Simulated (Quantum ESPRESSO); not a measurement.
Computed results, one entry a study.

## NaCl (Fm-3m): phonons by linear response

It takes space group Fm-3m (No. 225, cubic). The conventional cell has a = 5.466 Å, b = 5.466 Å, c = 5.466 Å, α = 90.00°, β = 90.00°, γ = 90.00°. Nearest to Na lie 6 Cl at 2.73 Å. Nearest to Cl lie 6 Na at 2.73 Å. Farther neighbours and most contacts between anions are not listed.

```
Na Cl
1.0
    -2.73293    0.00000    2.73293
     0.00000    2.73293    2.73293
    -2.73293    2.73293    0.00000
Na Cl
1 1
Direct
  0.00000 0.00000 0.00000
  0.50000 0.50000 0.50000
```

| Property | Result |
| --- | --- |
| method | DFT LDA, scalar-relativistic, plane waves, PseudoDojo norm-conserving pseudopotentials |
| program | Quantum ESPRESSO 7.5 |
| settings of one run | cutoff 97 Ry, 8×8×8 k-mesh, fixed occupations, response threshold 1.00e-18, field response on, 4×4×4 q-mesh |
| notes | The database entry behind the starting cell differs from later determinations by our own check (an axis about 0.4 % short against later determinations). These are harmonic frequencies at zero temperature: anharmonic shifts and linewidths and thermal expansion are left out. |
| space group after relaxation | Fm-3m |
| volume per atom | 20.4 Å³ |
| gap on the k-mesh | 5.07 eV |
| highest optical zone-centre mode (no LO-TO term) | 188.5 cm⁻¹ |
| highest mode moved by the LO-TO term | 269.7 cm⁻¹ |
| mean high-frequency dielectric constant | 2.68 |
| largest Born charge in size (third of the trace) | 1.07 e |
| mean static dielectric constant | 5.48 |
| q mesh | 4×4×4 |
| lowest mode on the q mesh (acoustic ones at the zone centre apart) | 61.0 cm⁻¹ |
| zero-point energy per atom | 28.9 meV |
| heat capacity at 300 K | 23.7 J/(mol atoms K) |
| vibrational entropy at 300 K | 34.3 J/(mol atoms K) |
| imaginary modes on the q mesh | none |

NaCl (Fm-3m) is dynamically stable on the 4×4×4 mesh; its spectrum reaches 270 cm⁻¹. At the LDA level the optical modes of NaCl (Fm-3m) at the zone centre (no LO-TO term) lie at 188 cm⁻¹.

Wall times in the study that this comes from, which may hold more runs than are used here (LDA, NaCl, 2 atoms), on shared hosts:

| program | run | k-mesh | cutoff | q-mesh | hardware | runs | wall time |
| --- | --- | --- | --- | --- | --- | --- | --- |
| Quantum ESPRESSO's pw.x | SCF | 6×6×6 | 97 Ry | – | 4 MPI ranks of Arm Neoverse V2 | 1 | 3.4 s |
| Quantum ESPRESSO's pw.x | cell relaxation | 8×8×8 | 116 Ry | – | 4 MPI ranks of Arm Neoverse V2 | 1 | 65 s |
| Quantum ESPRESSO's pw.x | SCF | 8×8×8 | 97 Ry | – | 4 MPI ranks of Arm Neoverse V2 | 3 | 6.6 to 7.2 s each |
| Quantum ESPRESSO's ph.x | phonons by linear response | 8×8×8 | 97 Ry | 4×4×4 | 4 MPI ranks of Arm Neoverse V2 | 1 | 42 min |
| Quantum ESPRESSO's q2r.x | real-space force constants | 8×8×8 | 97 Ry | 4×4×4 | 1 thread of Arm Neoverse V2 | 1 | 0.51 s |
| Quantum ESPRESSO's matdyn.x | phonon dispersion | 8×8×8 | 97 Ry | 4×4×4 | 1 thread of Arm Neoverse V2 | 2 | 0.5 to 0.51 s each |
| Quantum ESPRESSO's matdyn.x | phonon density of states | 8×8×8 | 97 Ry | 4×4×4 | 1 thread of Arm Neoverse V2 | 1 | 5.3 s |
| Quantum ESPRESSO's dynmat.x | zone-centre modes, IR and Raman | 8×8×8 | 97 Ry | – | 1 thread of Arm Neoverse V2 | 3 | 0.47 s each |
| Quantum ESPRESSO's dynmat.x | zone-centre modes, IR and Raman (altered settings) | 8×8×8 | 97 Ry | – | 1 thread of Arm Neoverse V2 | 1 | 0.47 s |
| Quantum ESPRESSO's ph.x | phonons by linear response | 8×8×8 | 97 Ry | – | 4 MPI ranks of Arm Neoverse V2 | 2 | 1.9 to 2 min each |

Each time is that of one step. Some steps read the files of earlier runs, which need not all be listed here.

[Host names and launcher messages were left out of these logs when they were recorded.]

[Logs are printed without paths, hosts, clocks, repeated set-up lines and the standing remarks that a program may print on its own settings, such as how far it seeks lower states.]

[Hosts, paths, dates, database ids (printed as entryN), source tags and the programs' standing remarks are cut or masked in the printed files.]
